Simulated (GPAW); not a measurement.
**O K-edge XANES of H4CN2O (P-42_1m)**

What does one-electron theory with a core hole give for the O K edge of H4CN2O (P-42_1m)?

Program: GPAW 26.7.0. Level of theory: X-ray absorption from dipole matrix elements to empty bands, plane-wave PAW LDA. Results are calculated unless marked as measured.

## Step 1: The structure

The structure is tetragonal, space group P-42_1m (No. 113). The conventional cell has a = 5.578 Å, b = 5.578 Å, c = 4.686 Å, α = 90.00°, β = 90.00°, γ = 90.00°. Nearest to O lie 1 C at 1.26 Å. Nearest to N lie 2 H at 1.00 Å and 1 C at 1.34 Å. C has 1 O at 1.26 Å and 2 N at 1.34 Å nearest. H has 1 N at 1.00 Å nearest. Nearest to H lie 1 N at 1.00 Å. Farther neighbours and most contacts between anions are not listed.

As a file:

```cif
data_structure
_symmetry_space_group_name_H-M 'P-42_1m'
_symmetry_Int_Tables_number 113
_cell_length_a 5.5780
_cell_length_b 5.5780
_cell_length_c 4.6860
_cell_angle_alpha 90.000
_cell_angle_beta 90.000
_cell_angle_gamma 90.000
_cell_volume 145.80
loop_
_atom_site_label
_atom_site_type_symbol
_atom_site_symmetry_multiplicity
_atom_site_Wyckoff_symbol
_atom_site_fract_x
_atom_site_fract_y
_atom_site_fract_z
_atom_site_occupancy
O1 O 2 c 0.50000 0.00000 0.40366 1
N1 N 4 e 0.35501 0.14499 0.82160 1
C1 C 2 c 0.50000 0.00000 0.67203 1
H1 H 4 e 0.35690 0.14310 0.03480 1
H2 H 4 e 0.24430 0.25570 0.71590 1
```

## Step 2: The field without a hole

The ground state comes first: it tells whether the system has a gap, which decides how the excited electron is treated.

File scf.py:

```python
import numpy as np
from ase import Atoms
from ase.parallel import parprint, paropen
from gpaw import GPAW, PW, FermiDirac, Mixer, MixerDif, setup_paths
from gpaw.test import gen
setup_paths.insert(0, '.')
gen('O', name='nch1s', xcname='LDA', corehole=(1, 0, 0), write_xml=True)
from gpaw.mpi import world
world.barrier()

atoms = Atoms('O2N4C2H8',
    cell=[[5.578, 0, 0],
     [0, 5.578, 0],
     [0, 0, 4.686]],
    scaled_positions=[[0.5, 0, 0.40366],
     [0, 0.5, 0.59634],
     [0.35501, 0.14499, 0.8216],
     [0.85501, 0.35501, 0.1784],
     [0.64499, 0.85501, 0.8216],
     [0.14499, 0.64499, 0.1784],
     [0.5, 0, 0.67203],
     [0, 0.5, 0.32797],
     [0.3569, 0.1431, 0.0348],
     [0.8569, 0.3569, 0.9652],
     [0.6431, 0.8569, 0.0348],
     [0.1431, 0.6431, 0.9652],
     [0.2443, 0.2557, 0.7159],
     [0.7443, 0.2443, 0.2841],
     [0.7557, 0.7443, 0.7159],
     [0.2557, 0.7557, 0.2841]],
    pbc=True)
atoms.calc = calc = GPAW(legacy_gpaw=True, mode=PW(500, force_complex_dtype=True), xc='LDA', setups={0: 'nch1s'},
    kpts={'size': (5, 5, 5), 'gamma': True}, occupations=FermiDirac(0.05),
    charge=0, mixer=Mixer(0.1, 5, 50), maxiter=150,
    convergence={'density': 0.0001, 'eigenstates': 1e-6}, txt='scf.txt')
energy = atoms.get_potential_energy() + calc.get_reference_energy()
ef = calc.get_fermi_level()
out = dict(energy=energy, fermi=ef, forces=atoms.get_forces().tolist())
parprint(f'all-electron energy {energy:.4f} eV, Fermi level {ef:.4f} eV')
ev = np.array([[calc.get_eigenvalues(k, s) for k in range(len(calc.get_ibz_k_points()))] for s in range(calc.get_number_of_spins())])
out['homo'], out['lumo'], out['counts'] = ev[ev < ef].max(), ev[ev > ef].min(), sorted(set((ev < ef).sum((0, 2)).tolist()))
out['filled'] = (ev[:, 0] < ef).sum(1).tolist()
import json
with paropen('out.json', 'w') as f:
    json.dump(out, f)
```

Started as:

```console
$ OMP_NUM_THREADS=1 mpirun -n 4 gpaw python scf.py
```

Numbers of over 12 decimals in the logs are rounded to 6 here.

The program printed:

```text
Input parameters:
  convergence: {density: 0.0001,
                eigenstates: 1e-06}
  kpts: {gamma: True,
         size: (5, 5, 5)}
  maxiter: 150
  mixer: {backend: pulay,
          beta: 0.1,
          method: separate,
          nmaxold: 5,
          weight: 50}
  mode: {ecut: 500.0,
         force_complex_dtype: True,
         name: pw}
  occupations: {fixmagmom: False,
                name: fermi-dirac,
                width: 0.05}
  setups: {0: nch1s}

Initialize ...

[... PAW data sets ...]

Reference energy: -12073.950653  # eV

Spin-paired calculation

[... convergence settings ...]
Symmetries present (total): 2
  [... symmetry matrices ...]

125 k-points: 5 x 5 x 5 Monkhorst-Pack grid
39 k-points in the irreducible part of the Brillouin zone
       k-points in crystal coordinates                weights
   0:     0.00000000    0.00000000    0.00000000          1/125
   1:     0.00000000    0.00000000    0.20000000          2/125
   2:     0.00000000    0.00000000    0.40000000          2/125
   3:     0.00000000    0.20000000    0.00000000          2/125
   4:     0.00000000    0.20000000    0.20000000          4/125
   5:     0.00000000    0.20000000    0.40000000          4/125
   6:     0.00000000    0.40000000    0.00000000          2/125
   7:     0.00000000    0.40000000    0.20000000          4/125
   8:     0.00000000    0.40000000    0.40000000          4/125
   9:     0.20000000   -0.40000000    0.00000000          2/125
          ...
  38:     0.40000000    0.40000000    0.40000000          4/125

Wave functions: Plane wave expansion
  Cutoff energy: 500.000 eV
  Number of coefficients (min, max): 3678, 3717
  Pulay-stress correction: 0.000000 eV/Ang^3 (de/decut=0.000000)
  Using FFTW library
  Wavefunction extrapolation:
    Improved wavefunction reuse through dual PAW basis

Occupation numbers: Fermi-Dirac:
  width: 0.0500  # eV

Eigensolver
   Davidson(niter=2)

Densities:
  Coarse grid: 30*30*25 grid
  Fine grid: 60*60*50 grid
  Total Charge: 0.000000

Density mixing:
  Method: separate
  Backend: pulay
  Linear mixing parameter: 0.1
  old densities: 5
  Width of damping distribution: 1.1
  Damping of long wavelength oscillations: 50

[... Hamiltonian set-up ...]
Number of atoms: 16
Number of atomic orbitals: 40
Number of bands in calculation: 33
Number of valence electrons: 48
Bands to converge: occupied

... initialized

Initializing position-dependent things.

Density initialized from atomic densities
Creating initial wave functions:
  33 bands from LCAO basis set

Positions:
   0 O      2.789000    0.000000    1.891551    ( 0.0000,  0.0000,  0.0000)
   1 O      0.000000    2.789000    2.794449    ( 0.0000,  0.0000,  0.0000)
   2 N      1.980246    0.808754    3.850018    ( 0.0000,  0.0000,  0.0000)
   3 N      4.769246    1.980246    0.835982    ( 0.0000,  0.0000,  0.0000)
   4 N      3.597754    4.769246    3.850018    ( 0.0000,  0.0000,  0.0000)
   5 N      0.808754    3.597754    0.835982    ( 0.0000,  0.0000,  0.0000)
   6 C      2.789000    0.000000    3.149133    ( 0.0000,  0.0000,  0.0000)
[...]
13 H      4.151705    1.362705    1.331293    ( 0.0000,  0.0000,  0.0000)
  14 H      4.215295    4.151705    3.354707    ( 0.0000,  0.0000,  0.0000)
  15 H      1.426295    4.215295    1.331293    ( 0.0000,  0.0000,  0.0000)

Unit cell:
           periodic     x           y           z      points  spacing
  1. axis:    yes    5.578000    0.000000    0.000000    30     0.1859
  2. axis:    yes    0.000000    5.578000    0.000000    30     0.1859
  3. axis:    yes    0.000000    0.000000    4.686000    25     0.1874

  Lengths:   5.578000   5.578000   4.686000
  Angles:   90.000000  90.000000  90.000000

Effective grid spacing dv^(1/3) = 0.1864

iter:   1  -110.420701
iter:   2  -107.282934   -1.05  -0.71
iter:   3  -102.371479   -0.50  -0.79
iter:   4  -102.293021   -2.28  -1.21
iter:   5  -102.254940   -1.54  -1.26
iter:   6  -102.105049   -1.97  -1.68
iter:   7  -102.064518   -2.17  -1.89
iter:   8  -102.052946   -3.68  -2.22
iter:   9  -102.052357c  -3.39  -2.53
iter:  10  -102.051057c  -4.27  -2.67
iter:  11  -102.051049c  -4.85  -3.04
iter:  12  -102.050974c  -5.73  -3.17
iter:  13  -102.050937c  -5.65  -3.28
iter:  14  -102.050935c  -6.68c -3.61
iter:  15  -102.050937c  -6.70c -3.66
iter:  16  -102.050937c  -7.48c -4.14c

Converged after 16 iterations.

Dipole moment: (-0.000000, -0.000000, -0.000001) |e|*Ang

Energy contributions relative to reference atoms: (reference = -12073.950653)

Kinetic:        +92.084518
Potential:      -93.746317
External:        +0.000000
XC:            -100.224069
Entropy (-ST):   -0.000000
Local:           -0.165068
SIC:             +0.000000
--------------------------
Free energy:   -102.050937
Extrapolated:  -102.050937

Showing only first 2 kpts
 Kpt  Band  Eigenvalues  Occupancy
  0    22     -1.29420    2.00000
  0    23     -0.60020    2.00000
  0    24      4.16698    0.00000
  0    25      5.23347    0.00000

  1    22     -1.29878    2.00000
  1    23     -0.66129    2.00000
  1    24      4.50568    0.00000
  1    25      5.38355    0.00000

Fermi level: 0.64961

Gap: 4.767 eV
Transition (v -> c):
  (s=0, k=0, n=23, [0.00, 0.00, 0.00]) -> (s=0, k=0, n=24, [0.00, 0.00, 0.00])
No difference between direct/indirect transitions

Forces in eV/Ang:
  0 O     0.00000    0.00000   -0.54959
  1 O     0.00000    0.00000    0.54960
  2 N     0.67271   -0.67271   -0.84522
  3 N     0.67272    0.67272    0.84522
  4 N    -0.67271    0.67271   -0.84522
  5 N    -0.67272   -0.67272    0.84522
  6 C     0.00000    0.00000    0.39067
[...]
13 H    -0.78622   -0.78622    0.51447
 14 H     0.78621   -0.78621   -0.51447
 15 H     0.78622    0.78622    0.51447
Scalar-relativistic atomic LDA calculation for O (Oxygen, Z=8)
Core hole in 1s state (1s occupation: 2.0)
300 radial gridpoints.
|------------------------------------------------|
|------------------------------------------------|
[... the atom generator's iteration count ...]

Energy contributions:
-------------------------
Kinetic:      +74.266897
XC:            -7.772280
Potential:   -141.018865
-------------------------
Total:        -74.524248

state      eigenvalue         ekin         rmax
-----------------------------------------------
1s^2.0 :   -18.772897    28.821965        0.130
2s^2.0 :    -0.872866     3.204810        0.874
2p^4.0 :    -0.337925     2.553337        0.813
-----------------------------------------------
(units: Bohr and Hartree)

Generating PAW setup
Kinetic energy of the core from tauc = 57.689706
Cutoffs:
rc(s)=1.300
rc(p)=1.130
rc(d)=1.170
rc(vbar)=1.300
rc(comp)=1.260
rc(nct)=1.300

Kinetic energy of the core states: 57.643930
Charge: 0.0
Core electrons: 2.0
Valence electrons: 6.0
Pseudo-core charge: 0.000776
Shape function alpha=6.299
Pseudo-electron charge 5.666261
state    eigenvalue         norm
--------------------------------
2s(2) :    -0.872866     1.079797
*s    :     0.127134
2p(4) :    -0.337925     0.876472
*p    :     0.662075
*d    :     0.000000
--------------------------------

Diagonalizing with gridspacing h=0.050

state   all-electron     PAW
-------------------------------
2s:      -0.872866    -0.873954
2p:      -0.337925    -0.341740
*d:                    0.050276
*f:                    0.077289
-------------------------------
all-electron energy -12176.0016 eV, Fermi level 0.6496 eV
```

Run time: 24 s. Hardware: 4 MPI ranks of Intel Xeon Platinum 8488C (Sapphire Rapids), shared host; peak memory 0.27 GiB; 94 s of CPU time.

The mesh shows a gap of 4.77 eV, so the hole is first treated in a charged cell, without the excited electron.

## Step 3: Reference energy of the cell

The photon energy needs a difference of total energies, so the cell and mesh of the coming hole run are first run without a hole.

This run holds the same structure in another cell (a 5.578 → 4.686 Å, c 4.686 → 5.578 Å).

File scf.py:

```python
import numpy as np
from ase import Atoms
from ase.parallel import parprint, paropen
from gpaw import GPAW, PW, FermiDirac, Mixer, MixerDif, setup_paths
from gpaw.test import gen
setup_paths.insert(0, '.')
gen('O', name='nch1s', xcname='LDA', corehole=(1, 0, 0), write_xml=True)
from gpaw.mpi import world
world.barrier()

atoms = Atoms('O2N4C2H8',
    cell=[[0, 0, 4.686],
     [5.578, 0, 0],
     [0, 5.578, 0]],
    scaled_positions=[[0.40366, 0.5, 0],
     [0.59634, 0, 0.5],
     [0.8216, 0.35501, 0.14499],
     [0.1784, 0.85501, 0.35501],
     [0.8216, 0.64499, 0.85501],
     [0.1784, 0.14499, 0.64499],
     [0.67203, 0.5, 0],
     [0.32797, 0, 0.5],
     [0.0348, 0.3569, 0.1431],
     [0.9652, 0.8569, 0.3569],
     [0.0348, 0.6431, 0.8569],
     [0.9652, 0.1431, 0.6431],
     [0.7159, 0.2443, 0.2557],
     [0.2841, 0.7443, 0.2443],
     [0.7159, 0.7557, 0.7443],
     [0.2841, 0.2557, 0.7557]],
    pbc=True)
atoms.calc = calc = GPAW(legacy_gpaw=True, mode=PW(500, force_complex_dtype=True), xc='LDA', setups={0: 'nch1s'},
    kpts={'size': (4, 3, 3), 'gamma': True}, occupations=FermiDirac(0.02),
    charge=0, mixer=Mixer(0.1, 5, 50), maxiter=150,
    convergence={'density': 0.0001, 'eigenstates': 1e-6}, txt='scf.txt')
energy = atoms.get_potential_energy() + calc.get_reference_energy()
ef = calc.get_fermi_level()
out = dict(energy=energy, fermi=ef, forces=atoms.get_forces().tolist())
parprint(f'all-electron energy {energy:.4f} eV, Fermi level {ef:.4f} eV')
ev = np.array([[calc.get_eigenvalues(k, s) for k in range(len(calc.get_ibz_k_points()))] for s in range(calc.get_number_of_spins())])
out['homo'], out['lumo'], out['counts'] = ev[ev < ef].max(), ev[ev > ef].min(), sorted(set((ev < ef).sum((0, 2)).tolist()))
out['filled'] = (ev[:, 0] < ef).sum(1).tolist()
import json
with paropen('out.json', 'w') as f:
    json.dump(out, f)
```

The program printed:

```text
Input parameters:
  convergence: {density: 0.0001,
                eigenstates: 1e-06}
  kpts: {gamma: True,
         size: (4, 3, 3)}
  maxiter: 150
  mixer: {backend: pulay,
          beta: 0.1,
          method: separate,
          nmaxold: 5,
          weight: 50}
  mode: {ecut: 500.0,
         force_complex_dtype: True,
         name: pw}
  occupations: {fixmagmom: False,
                name: fermi-dirac,
[...]
2s(2) :    -0.872866     1.079797
*s    :     0.127134
2p(4) :    -0.337925     0.876472
*p    :     0.662075
*d    :     0.000000
--------------------------------

Diagonalizing with gridspacing h=0.050

state   all-electron     PAW
-------------------------------
2s:      -0.872866    -0.873954
2p:      -0.337925    -0.341740
*d:                    0.050276
*f:                    0.077289
-------------------------------
all-electron energy -12176.0008 eV, Fermi level -0.0180 eV
[key lines of the parts left out:]
Converged after 17 iterations.
Dipole moment: (-0.000000, -0.000000, -0.000000) |e|*Ang
Free energy:   -102.050134
Fermi level: -0.01804
```

Elapsed: 13 s, on 4 MPI ranks; peak memory 0.25 GiB; 52 s of CPU time.

Reference energy: -12176.001 eV with the cores included.

[end of part 1 of 3]

[Banner, clock and machine lines of the logs are left out without a mark of their own.]

[Logs are printed without paths, hosts, clocks, repeated set-up lines and the standing remarks that a program may print on its own settings, such as how far it seeks lower states.]

[Hosts, paths, dates, database ids (printed as entryN), source tags and the programs' standing remarks are cut or masked in the printed files.]

[Lists of maxima count a maximum above −3 eV only where it reaches 4 % of the highest in the window and stands out from its surroundings by 2 % of it (1.5 % where it reaches 55 %); shoulders and weaker maxima are passed over, and of the rest the first, up to two pre-edge ones and the few strongest are named.]
